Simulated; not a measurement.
## V_N (site 2) (0) in a 126-atom cell of Si3N4 (P6_3/m)

Aim: the structure, spin and electronic states of V_N (site 2) in Si3N4 (P6_3/m) with charge 0. The model is a cell of 126 host atoms with 1 N taken out.

Main program and level: unnamed code; plane-wave PAW DFT, PBEsol; relaxation and single points of a defect supercell.

## (1) The structure

The cell holds 125 atoms: 54 Si and 71 N. Cell: a = 13.206 Å, b = 13.206 Å, c = 8.731 Å, α = 90.0°, β = 90.0°, γ = 120.0°. It derives from Si3N4 (space group P6_3/m). Nearest the centre at fractional (0.333, 0.333, 0.583): Si52 at 1.73 Å, Si56 at 1.73 Å, Si44 at 1.73 Å, N75 at 2.78 Å, N66 at 2.78 Å, N82 at 2.78 Å, N78 at 2.85 Å, N120 at 2.85 Å.

Screening for the image-charge correction: ε∞ = (4.29, 4.29, 4.37), ε0 = (8.29, 8.29, 8.25), from a response run on this crystal (DFPT, PBEsol) at that run's own cell.

The cell's shortest repeat is 8.7 Å.

The total moment is held at 1 μB.

## (2) Relaxing the atoms, PBEsol

Each atom starts 0.05 Å or so off its site in a random direction: a symmetric start keeps its symmetry, and would miss off-centre moves and Jahn–Teller distortions. Forces are taken at one point at (¼, ¼, ¼). The electron count is odd, so at least one spin is unpaired; this run locks the moment at 1 μB.

q0_M1.relax/input.yaml reads:

```yaml
crystal:
  lattice:
    - [11.43668588, 6.60297367, 0.0]
    - [-11.43668588, 6.60297367, 0.0]
    - [0.0, 0.0, 2.91025578]
  atoms:
    - { symbol: Si, position: [0.01950046, 0.80655545, 0.75] }
    - { symbol: Si, position: [0.3528338, 0.47322211, 0.75] }
    - { symbol: Si, position: [0.68616713, 0.13988878, 0.75] }
    - { symbol: Si, position: [0.21294502, 0.01950046, 0.25] }
    - { symbol: Si, position: [0.54627835, 0.68616713, 0.25] }
    - { symbol: Si, position: [0.87961168, 0.3528338, 0.25] }
    - { symbol: Si, position: [0.13988878, 0.45372165, 0.25] }
    - { symbol: Si, position: [0.47322211, 0.12038832, 0.25] }
    - { symbol: Si, position: [0.80655545, 0.78705498, 0.25] }
    - { symbol: Si, position: [0.19344455, 0.21294502, 0.75] }
    - { symbol: Si, position: [0.52677789, 0.87961168, 0.75] }
    - { symbol: Si, position: [0.86011122, 0.54627835, 0.75] }
    - { symbol: Si, position: [0.12038832, 0.6471662, 0.75] }
    - { symbol: Si, position: [0.45372165, 0.31383287, 0.75] }
    - { symbol: Si, position: [0.78705498, 0.98049954, 0.75] }
    - { symbol: Si, position: [0.31383287, 0.86011122, 0.25] }
    - { symbol: Si, position: [0.6471662, 0.52677789, 0.25] }
    - { symbol: Si, position: [0.98049954, 0.19344455, 0.25] }
    - { symbol: "N", position: [0.0, 0.66666667, 0.75] }
    - { symbol: "N", position: [0.33333333, 0.33333333, 0.75] }
    - { symbol: "N", position: [0.66666667, 0.0, 0.75] }
    - { symbol: "N", position: [0.0, 0.33333333, 0.25] }
    - { symbol: "N", position: [0.33333333, 0.0, 0.25] }
    - { symbol: "N", position: [0.66666667, 0.66666667, 0.25] }
    - { symbol: "N", position: [0.21345843, 0.45653274, 0.75] }
    - { symbol: "N", position: [0.54679176, 0.12319941, 0.75] }
    - { symbol: "N", position: [0.8801251, 0.78986608, 0.75] }
    - { symbol: "N", position: [0.09025902, 0.8801251, 0.25] }
    - { symbol: "N", position: [0.42359235, 0.54679176, 0.25] }
    - { symbol: "N", position: [0.75692569, 0.21345843, 0.25] }
    - { symbol: "N", position: [0.12319941, 0.57640765, 0.25] }
    - { symbol: "N", position: [0.45653274, 0.24307431, 0.25] }
    - { symbol: "N", position: [0.78986608, 0.90974098, 0.25] }
    - { symbol: "N", position: [0.21013392, 0.09025902, 0.75] }
    - { symbol: "N", position: [0.54346726, 0.75692569, 0.75] }
    - { symbol: "N", position: [0.87680059, 0.42359235, 0.75] }
    - { symbol: "N", position: [0.1198749, 0.21013392, 0.25] }
    - { symbol: "N", position: [0.45320824, 0.87680059, 0.25] }
    - { symbol: "N", position: [0.78654157, 0.54346726, 0.25] }
    - { symbol: "N", position: [0.24307431, 0.78654157, 0.75] }
    - { symbol: "N", position: [0.57640765, 0.45320824, 0.75] }
    - { symbol: "N", position: [0.90974098, 0.1198749, 0.75] }
  supercell: [1, 1, 3]
  defects: [{ vacancy: 61 }]
basis:
  ecutwfc: 420
  xc_grid: 2
hamiltonian:
  xc: pbesol
  pseudopotentials: { kind: paw, paw: { folder: soft_1 }, xc_functional: pbe }
kpoints:
  mp_grid: { grid: [1, 1, 1], shift: [0.25, 0.25, 0.25] }
magnetization:
  spin_polarized: true
  initial_magnetization: 1
  spin_locking: { lock_magnetization: hard }
scf:
  occupations: { method: fixed }
  max_iter: 100
output:
  forces: true
  charged_corrections: { epsilon: [4.29, 4.29, 4.37], static_epsilon: [8.29, 8.29, 8.25] }
relax:
  f_tol: 0.02
  max_steps: 80
  random_displacement: { amplitude: 0.05, seed: 9977 }
checkpoint:
  write: "../q0_M1.relax.run"
  compress: false
  write_wavefunctions: true
  write_every: 100000
```

Run with:

```
dft run input.yaml --threads 8 --pin off --max-ram 22609MiB --backend cpu --events-out ev --progress --plain --runs-dir out
```

Numbers of over 12 decimals in the logs are rounded to 6 here.

Output:

```text
[... repeated set-up lines and file paths are left out, and long positions are rounded to six places ...]
Engine: dft, aarch64-unknown-linux-gnu
Pseudopotentials: kind: paw
Pseudopotential: Si, paw, valence charge 4, recommended cutoff 420 eV (normal), soft_1/Si.paw
Pseudopotential: N, paw, valence charge 5, recommended cutoff 420 eV (normal), soft_1/N.paw
Functional definition: PBEsol
  exchange = pbesol_x
  correlation = pbesol_c
Crystal: 125 atoms, lattice volume = 1318.628 Å³
Basis set: ecut = 420 eV, 25805 PW (Γ), exchange–correlation on 180×180×120 points (8 copies of the dense FFT grid, shifted against one another)
Bands: 411, of which v1, the nominal top of the filled ones, is band 286 counted from 1 (285 counted from 0)
Symmetry: 1 space group operations
k-points: 1
Non-local potential: Si, projectors of the file, l = 0: 2, l = 1: 2, l = 2: 1
Non-local potential: N, projectors of the file, l = 0: 2, l = 1: 2, l = 2: 1
PAW form: soft (Blöchl's): semilocal exchange-correlation on the pseudo side does not see the compensation charge
PAW frozen core: Si, regenerated for the run's functional, and the local potential with it (the file was generated under x = pbe(κ = 0.804, μ = 0.219515), c = pbe(β = 0.066725))
PAW frozen core: N, regenerated for the run's functional, and the local potential with it (the file was generated under x = pbe(κ = 0.804, μ = 0.219515), c = pbe(β = 0.066725))
PAW one-centre angular grid: Si, 110 points (default); XC on 64 Gauss nodes
PAW one-centre angular grid: N, 110 points (default); XC on 64 Gauss nodes
Initial density: superposition of atomic densities (chi_scale 0.1, normalization cell, long waves kept (reshape's long-wave potential 0.18 eV rms))
Starting moments: Σ|m| = 1 μB on 125 of 125 sites
Initial wavefunctions: pseudopotential atomic-orbital guess
Functional: x = pbesol(κ = 0.804, μ = 0.123457), c = pbesol(β = 0.046)
SCF iter   1: F=—  HF=-60669.481419 eV  |F-HF|=—  |Δ(HF+E_count)|=         —  Δρ=7.35e-2 (↑7.32e-2 ↓7.35e-2)  dr2=2.98e2  dr2_m=9.46e-2  M=1.000 μB ∫|m|=1.022 μB  β_m=0.30  ethr=3.10e-3  ⟨swp⟩=6.0  Hψ=3270  notcnv=0  defer=244
preconditioner: auto → Resta (q_TF=auto, 2.373 Å⁻¹)  ε∞=3.6  [insulator: Δε(μ)=0.134 eV  Ē_g=15.291 eV  n_scr=282 (ndim 8)  ℏωp=24.4 eV  f_vac=0.010  ε∞_Penn≈3.6]
spin=Collinear: Resta preconditioning applied to the charge; magnetization (m = ρ↑ − ρ↓) channel mixes plain (no charge-response kernel on spin).
SCF iter   2: F=—  HF=-60597.196399 eV  |F-HF|=—  |Δ(HF+E_count)|=    7.23e1  Δρ=3.75e-2 (↑3.73e-2 ↓3.75e-2)  dr2=7.51e1  dr2_m=4.91e-2  M=1.000 μB ∫|m|=1.022 μB  β_m=0.44  ethr=3.10e-3  ⟨swp⟩=3.0  Hψ=1424  notcnv=0  defer=247
SCF iter   3: F=—  HF=-60576.083206 eV  |F-HF|=—  |Δ(HF+E_count)|=    2.11e1  Δρ=1.39e-2 (↑1.39e-2 ↓1.39e-2)  dr2=5.26e0  dr2_m=7.93e-3  M=1.000 μB ∫|m|=1.090 μB  β_m=0.70  ethr=3.10e-3  ⟨swp⟩=3.0  Hψ=1282  notcnv=0  defer=246
SCF iter   4: F=—  HF=-60575.197698 eV  |F-HF|=—  |Δ(HF+E_count)|=   8.86e-1  Δρ=1.33e-3 (↑1.33e-3 ↓1.33e-3)  dr2=1.14e-1  dr2_m=1.88e-4  M=1.000 μB ∫|m|=1.154 μB  β_m=0.77  ethr=9.21e-4  ⟨swp⟩=3.5  Hψ=1002  notcnv=0  defer=247
SCF iter   5: F=—  HF=-60575.231062 eV  |F-HF|=—  |Δ(HF+E_count)|=   3.34e-2  Δρ=6.73e-4 (↑6.04e-4 ↓6.73e-4)  dr2=2.41e-2  dr2_m=6.39e-5  M=1.000 μB ∫|m|=1.081 μB  β_m=0.83  ethr=2.00e-5  ⟨swp⟩=3.0  Hψ=1006  notcnv=0  defer=247
SCF iter   6: F=—  HF=-60575.242568 eV  |F-HF|=—  |Δ(HF+E_count)|=   1.15e-2  Δρ=3.81e-4 (↑3.55e-4 ↓3.81e-4)  dr2=7.93e-3  dr2_m=9.66e-6  M=1.000 μB ∫|m|=1.074 μB  β_m=0.80  ethr=4.21e-6  ⟨swp⟩=3.0  Hψ=1141  notcnv=0  defer=247
SCF iter   7: F=—  HF=-60575.244702 eV  |F-HF|=—  |Δ(HF+E_count)|=   2.13e-3  Δρ=7.53e-5 (↑7.53e-5 ↓6.71e-5)  dr2=4.58e-4  dr2_m=4.13e-6  M=1.000 μB ∫|m|=1.074 μB  β_m=0.90  ethr=1.39e-6  ⟨swp⟩=2.0  Hψ=1161  notcnv=0  defer=247
SCF iter   8: F=—  HF=-60575.245567 eV  |F-HF|=—  |Δ(HF+E_count)|=   8.64e-4  Δρ=1.20e-4 (↑1.20e-4 ↓5.03e-5)  dr2=4.69e-4  dr2_m=2.89e-5  M=1.000 μB ∫|m|=1.073 μB  β_m=0.90  ethr=8.03e-8  ⟨swp⟩=2.0  Hψ=1153  notcnv=0  defer=247
SCF iter   9: F=—  HF=-60575.245597 eV  |F-HF|=—  |Δ(HF+E_count)|=   3.04e-5  Δρ=4.94e-5 (↑4.94e-5 ↓1.52e-5)  dr2=8.02e-5  dr2_m=5.57e-6  M=1.000 μB ∫|m|=1.074 μB  β_m=0.79  ethr=8.03e-8  ⟨swp⟩=2.0  Hψ=1029  notcnv=0  defer=247
SCF iter  10: F=-60575.245611 eV  HF=-60575.245611 eV  |F-HF|=4.88e-7  |Δ(HF+E_count)|=   1.45e-5  Δρ=1.01e-5 (↑9.96e-6 ↓1.01e-5)  dr2=5.64e-6  dr2_m=2.57e-8  M=1.000 μB ∫|m|=1.074 μB  ethr=1.75e-9  ⟨swp⟩=3.0  Hψ=2413  notcnv=0
SCF 1 converged in 10 iterations: F = -60575.245611 eV  dr2 = 5.64e-6
  greatest PAW one-centre occupation: 0.801 electrons in one spin orbital (limit 2), on the N atom at site 74 (counted from 0), in its partial waves of l = 0
relax step   1: F+E_penalty+E_count = -60575.24561090 eV  Δ(F+E_penalty+E_count) = +0.000e0 eV  max|allowed force component| = 3.348e0 eV/Å  Δτ_max = 0.0000 Å  (10 SCF iters, dr2 threshold 1.00e-5 eV, accepted)
[... the SCF cycles and remarks between the steps are left out from here to the last step ...]
relax step   2: F+E_penalty+E_count = -60578.71876626 eV  Δ(F+E_penalty+E_count) = -3.473e0 eV  max|allowed force component| = 1.788e0 eV/Å  Δτ_max = 0.1065 Å  (6 SCF iters, dr2 threshold 1.00e-4 eV, accepted)
relax step   3: F+E_penalty+E_count = -60580.42930404 eV  Δ(F+E_penalty+E_count) = -1.711e0 eV  max|allowed force component| = 3.598e-1 eV/Å  Δτ_max = 0.1595 Å  (6 SCF iters, dr2 threshold 1.00e-4 eV, accepted)
relax step   4: F+E_penalty+E_count = -60580.48750658 eV  Δ(F+E_penalty+E_count) = -5.820e-2 eV  max|allowed force component| = 1.065e-1 eV/Å  Δτ_max = 0.0147 Å  (5 SCF iters, dr2 threshold 8.09e-6 eV, accepted)
relax step   5: F+E_penalty+E_count = -60580.45091485 eV  Δ(F+E_penalty+E_count) = +3.659e-2 eV  max|allowed force component| = 7.060e-1 eV/Å  Δτ_max = 0.1337 Å  (8 SCF iters, dr2 threshold 7.09e-7 eV, rejected (line search))
relax step   6: F+E_penalty+E_count = -60580.50251391 eV  Δ(F+E_penalty+E_count) = -1.501e-2 eV  max|allowed force component| = 5.475e-2 eV/Å  Δτ_max = 0.0327 Å  (8 SCF iters, accepted)
relax step   7: F+E_penalty+E_count = -60580.49347615 eV  Δ(F+E_penalty+E_count) = +9.038e-3 eV  max|allowed force component| = 4.439e-1 eV/Å  Δτ_max = 0.1000 Å  (8 SCF iters, rejected (line search))
relax step   8: F+E_penalty+E_count = -60580.51135662 eV  Δ(F+E_penalty+E_count) = -8.843e-3 eV  max|allowed force component| = 4.618e-2 eV/Å  Δτ_max = 0.0500 Å  (8 SCF iters, accepted)
relax step   9: F+E_penalty+E_count = -60580.51373040 eV  Δ(F+E_penalty+E_count) = -2.374e-3 eV  max|allowed force component| = 5.211e-2 eV/Å  Δτ_max = 0.0287 Å  (7 SCF iters, dr2 threshold 5.64e-7 eV, accepted)
relax step  10: F+E_penalty+E_count = -60580.51070793 eV  Δ(F+E_penalty+E_count) = +3.022e-3 eV  max|allowed force component| = 1.260e-1 eV/Å  Δτ_max = 0.0334 Å  (7 SCF iters, dr2 threshold 1.93e-6 eV, rejected (line search))
relax step  11: F+E_penalty+E_count = -60580.51421813 eV  Δ(F+E_penalty+E_count) = -4.877e-4 eV  max|allowed force component| = 3.298e-2 eV/Å  Δτ_max = 0.0085 Å  (8 SCF iters, accepted)
relax step  12: F+E_penalty+E_count = -60580.51434115 eV  Δ(F+E_penalty+E_count) = -1.230e-4 eV  max|allowed force component| = 7.885e-3 eV/Å  Δτ_max = 0.0039 Å  (6 SCF iters, dr2 threshold 4.35e-7 eV, accepted)
iter 1 solved again at ethr=2.43e-12 eV; its pass at ethr=3.10e-3 eV (dr2=1.39e-8 eV) is discarded
SCF iter   1: F=—  HF=-60580.514341 eV  |F-HF|=—  |Δ(HF+E_count)|=         —  Δρ=5.80e-7 (↑5.46e-7 ↓5.80e-7)  dr2=1.38e-8  dr2_m=3.20e-10  M=1.000 μB ∫|m|=1.064 μB  β_m=0.30  ethr=2.43e-12  ⟨swp⟩=2.0  Hψ=2398  notcnv=0  defer=240
SCF iter   2: F=-60580.514341 eV  HF=-60580.514341 eV  |F-HF|=2.31e-9  |Δ(HF+E_count)|=  1.53e-10  Δρ=3.54e-7 (↑3.39e-7 ↓3.54e-7)  dr2=5.10e-9  dr2_m=2.07e-10  M=1.000 μB ∫|m|=1.064 μB  ethr=2.41e-12  ⟨swp⟩=3.0  Hψ=1385  notcnv=0
SCF 13 converged in 2 iterations: F = -60580.514341 eV  dr2 = 5.10e-9
relax step  13: F+E_penalty+E_count = -60580.51434115 eV  Δ(F+E_penalty+E_count) = -4.227e-9 eV  max|allowed force component| = 7.886e-3 eV/Å  Δτ_max = 0.0000 Å  (2 SCF iters, accepted)
NSCF: frozen V_eff on 1 k-points
the band table was solved once a step of the walk had ended and its energy, with any forces and stress, was formed, with the checks that follow a solve (4358 applications of the Hamiltonian). They found nothing against the state; [...]
SCF converged after 2 iterations
Magnetization: 1.0000 μB (286.0000 up, 285.0000 down)
Absolute magnetization: 1.0666 μB (∫|ρ↑−ρ↓|, with the PAW one-centre terms)
Spin contamination: 0.0026 ħ² per cell (⟨S²⟩ above its minimum at these occupations)
Per-site moments (μB) at R_I (Å): [(0.000400828, 0.713270), (0.000253984, 0.714763), (2.9622730389918087e-5, 0.716260), [... 122 left out ...]
Free energy (F): -60580.514341 eV
Harris-Foulkes:  -60580.514341 eV  (|F-HF|=2.31e-9)
Internal energy: -60580.514341 eV  (E = F + TS)
E sigma→0 (E₀):  -60580.514341 eV
Fermi energy:    9.847246 (↑ 9.847246, ↓ 7.826766) eV
--- Per-component energies (eV) ---
  E_band       = 457.078274
  E_kinetic    = 11805.168991
  E_local      = -18137.165271  (includes V_loc(G=0)·N_el)
  E_nonlocal   = 3635.426534
  E_hartree    = 6389.621101
  E_xc         = -7310.071749
  E_vxc        = -8050.253107  (∫ρ·V_xc dr)
  E_paw        = -35669.573575  (= ΣΔE_a)
  E_vpaw       = -1575.405365  (= ΣTr[D̂ρ^β])
  E_aug_tail   = 0.063453  (compensation charges beyond the density's cutoff)
  E_ewald      = -21297.683118
  E_core_change = 3.699294  (= ΣΔE_core)
  E_smearing   = -0.000000  (= −TS)
  E_closure    = -0.000000  (closes the sum)
  Σ components = -60580.514341   (vs F -60580.514341, Δ=0.00e0)
--- Forces (eV/Å), atoms counted from 1 ---
  atom   1  Si    -0.00053313    -0.00063828     0.00012929
  atom   2  Si    -0.00116650    -0.00016778    -0.00013803
  [... 41 atoms left out ...]
  atom  44  Si     0.00081422     0.00349334     0.00006696
  [... 7 atoms left out ...]
  atom  52  Si     0.00173231    -0.00684312     0.00020248
  [... 3 atoms left out ...]
  atom  56  Si     0.00439433    -0.00086564     0.00082361
  [... 9 atoms left out ...]
  atom  66  N      0.00153637     0.00185881    -0.00004601
  [... 3 atoms left out ...]
  atom  70  N      0.00047892    -0.00114540    -0.00056773
  [... 4 atoms left out ...]
  atom  75  N     -0.00788613     0.00211065    -0.00052294
  [... 2 atoms left out ...]
  atom  78  N      0.00189229     0.00143202     0.00242309
  [... 3 atoms left out ...]
  atom  82  N      0.00100252    -0.00272950    -0.00010235
  [... 29 atoms left out ...]
  atom 112  N      0.00031668    -0.00115433     0.00058814
  [... 7 atoms left out ...]
  atom 120  N      0.00191495     0.00143518    -0.00226827
  [... 5 atoms left out ...]
  max |Σ_I F_I| component: 5.49e-6 eV/Å
--- Band table (eV) ---
  k-point 0 ↑: bands = ["-9.8651", "-9.7026", "-9.6804", "-9.2303", [... 403 left out ...] "17.0554", "17.0765", "17.0962", "17.1187"]
  k-point 0 ↓: bands = ["-9.8605", "-9.7000", "-9.6722", "-9.2269", [... 403 left out ...] "17.0672", "17.0865", "17.1051", "17.1309"]
--- Relaxed structure (13 steps of the walk, 10 accepted, 0 SCFs on fresh bases) ---
  F+E_penalty+E_count = -60580.51434115 eV   max|allowed force component| = 7.886e-3 eV/Å
  atoms:
    - { symbol: Si, position: [0.018731, 0.803975, 0.248786] }
    - { symbol: Si, position: [0.353523, 0.475758, 0.249678] }
    [... 41 atoms left out ...]
    - { symbol: Si, position: [0.361673, 0.475374, 0.582905] }
    [... 7 atoms left out ...]
    - { symbol: Si, position: [0.196982, 0.206925, 0.582891] }
    [... 3 atoms left out ...]
    - { symbol: Si, position: [0.431693, 0.316182, 0.582905] }
    [... 9 atoms left out ...]
    - { symbol: N, position: [0.217968, 0.453661, 0.582892] }
    [... 3 atoms left out ...]
    - { symbol: N, position: [0.425410, 0.551282, 0.413901] }
    [... 4 atoms left out ...]
    - { symbol: N, position: [0.198825, 0.076878, 0.582893] }
    [... 2 atoms left out ...]
    - { symbol: N, position: [0.122704, 0.210615, 0.418191] }
    [... 3 atoms left out ...]
    - { symbol: N, position: [0.571273, 0.451625, 0.582916] }
    [... 29 atoms left out ...]
    - { symbol: N, position: [0.425399, 0.551290, 0.751910] }
    [... 7 atoms left out ...]
    - { symbol: N, position: [0.122714, 0.210607, 0.747595] }
    [... 5 atoms left out ...]
```

Wall time 6.6 min (8 threads of Arm Neoverse V2, shared host); peak memory 5.5 GiB; 50 min of CPU time.

Step by step:

```csv
step,energy less that of the first step (eV),largest force component (eV/Å)
1,0.0000,3.3482
2,-3.4732,1.7877
3,-5.1837,0.3598
4,-5.2419,0.1065
5,-5.2053,0.7060
6,-5.2569,0.0547
7,-5.2479,0.4439
8,-5.2657,0.0462
9,-5.2681,0.0521
10,-5.2651,0.1260
11,-5.2686,0.0330
12,-5.2687,0.0079
13,-5.2687,0.0079
```

Relaxation steps 5, 7, 10 were tried and not accepted.

The atoms that moved most (Å, from the sites as typed, ahead of the random displacement, the mean shift of all atoms taken out):

```csv
atom,dx,dy,dz,length
Si56,-0.278,-0.132,0.000,0.308
N75,0.025,-0.165,0.000,0.167
N73,-0.108,-0.056,0.027,0.124
N115,-0.108,-0.055,-0.027,0.124
Si52,0.110,-0.018,0.000,0.112
Si44,0.077,0.071,0.000,0.105
N66,0.085,0.009,0.000,0.086
Si91,-0.067,0.014,-0.015,0.070
```

The largest force component ends at 0.0079 eV/Å, within the tolerance of 0.02 eV/Å. The energy fell by 5.27 eV, counted from the randomly displaced start.

Neighbours of the ideal centre at the end:

```csv
atom,distance (Å)
Si56,1.426
Si44,1.719
Si52,1.739
N66,2.696
N82,2.721
N115,2.738
N73,2.742
N120,2.813
N78,2.817
N103,2.851
N20,2.858
```

[end of part 1 of 2]

[Logs are printed without paths, hosts, clocks, repeated set-up lines and the standing remarks that a program may print on its own settings, such as how far it seeks lower states.]

[Hosts, paths, dates, database ids (printed as entryN), source tags and the programs' standing remarks are cut or masked in the printed files.]

[A defect's name tells the site on which it was built; relaxed atoms can leave that site.]

[For some hosts the program warned that the k-mesh of the response run may be too coarse for force constants and the static dielectric constant; such warnings are not shown here.]
